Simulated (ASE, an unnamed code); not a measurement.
**What do other settings change for ThTi2O6 (C2/m) (72 atoms)?**

The cell holds 72 atoms: 8 Th, 16 Ti and 48 O. Cell: a = 9.822 Å, b = 7.648 Å, c = 14.072 Å, α = 90.0°, β = 118.8°, γ = 90.0°. It derives from ThTi2O6 (C2/m), repeated 1×2×2. ThTi2O6, space group C2/m, structure from the Crystallography Open Database, 1 x 2 x 2 conventional cells; every coordinate displaced by a Gaussian of 0.02 Å.

Geometry: as built.

Reference run: Kohn-Sham DFT, PBE, norm-conserving pseudopotentials, plane waves (unnamed code), cutoff 1142.88 eV, Γ point, fixed occupations.

- r.m.s. force component: 0.9361 eV/Å
- pressure: 4.211 GPa
- gap (highest filled to lowest empty level): 3.18 eV
- SCF cycles: 14
- time: 50 s on 4 threads of Intel Xeon 6975P-C (Granite Rapids), shared host

Q: Estimate how much each variant changes the results, and its time and memory.
- cutoff 685 eV
- cutoff 913 eV
- dispersion D3(BJ)
- support functions medium
- cutoff 1427 eV

Each row is set against the plane-wave reference (Kohn-Sham DFT, PBE, norm-conserving pseudopotentials, plane waves; r.m.s. force component 0.936 eV/Å). Energies are set beside the reference only for runs with its functional, potentials and electron count. The program adds a Pulay correction for the finite basis to its stress, so pressure follows the cutoff otherwise than in a code without one. Times are for 4 threads of Intel Xeon 6975P-C (Granite Rapids), shared host. The reference's time includes the DOS and grids, which some other runs skip.

```
                     run  Δ force, r.m.s. (meV/Å)  share of r.m.s. force (%)  Δ energy (meV/atom)  Δ pressure (GPa)  Δ gap (eV)  cycles     time  host memory (GiB)
               reference                        -                          -                    -                 -           -      14     50 s                4.4
           cutoff 685 eV                     82.5                       8.82                  510             0.141      0.0796      14     13 s                2.2
           cutoff 913 eV                     5.83                      0.623                 22.0           -0.0576      0.0041      14     18 s                3.2
       dispersion D3(BJ)                     5.78                      0.617                    -             -3.01           0      14     31 s                4.3
support functions medium                    0.256                     0.0274               -0.696            0.0078     -1.0e-4      15  6.4 min                 12
          cutoff 1427 eV                    0.035                     0.0038               -0.258                 0     -1.0e-4      14     35 s                5.7
```

The change to dispersion D3(BJ) moves the forces by 5.8 meV/Å r.m.s. (0.62 %). Among numerical settings the force difference runs from 0.035 meV/Å (cutoff 1427 eV) to 83 meV/Å (cutoff 685 eV). At 72 atoms the run with support functions medium takes roughly 7.6 times the time of plane waves (whose run also made extra analyses, so the like-for-like ratio is larger), in 15 SCF cycles against 14. Differences between support functions and plane waves include what basis error the plane-wave run still has. 

[Logs are printed without paths, hosts, clocks, repeated set-up lines and the standing remarks that a program may print on its own settings, such as how far it seeks lower states.]

[Hosts, paths, dates, database ids (printed as entryN), source tags and the programs' standing remarks are cut or masked in the printed files.]
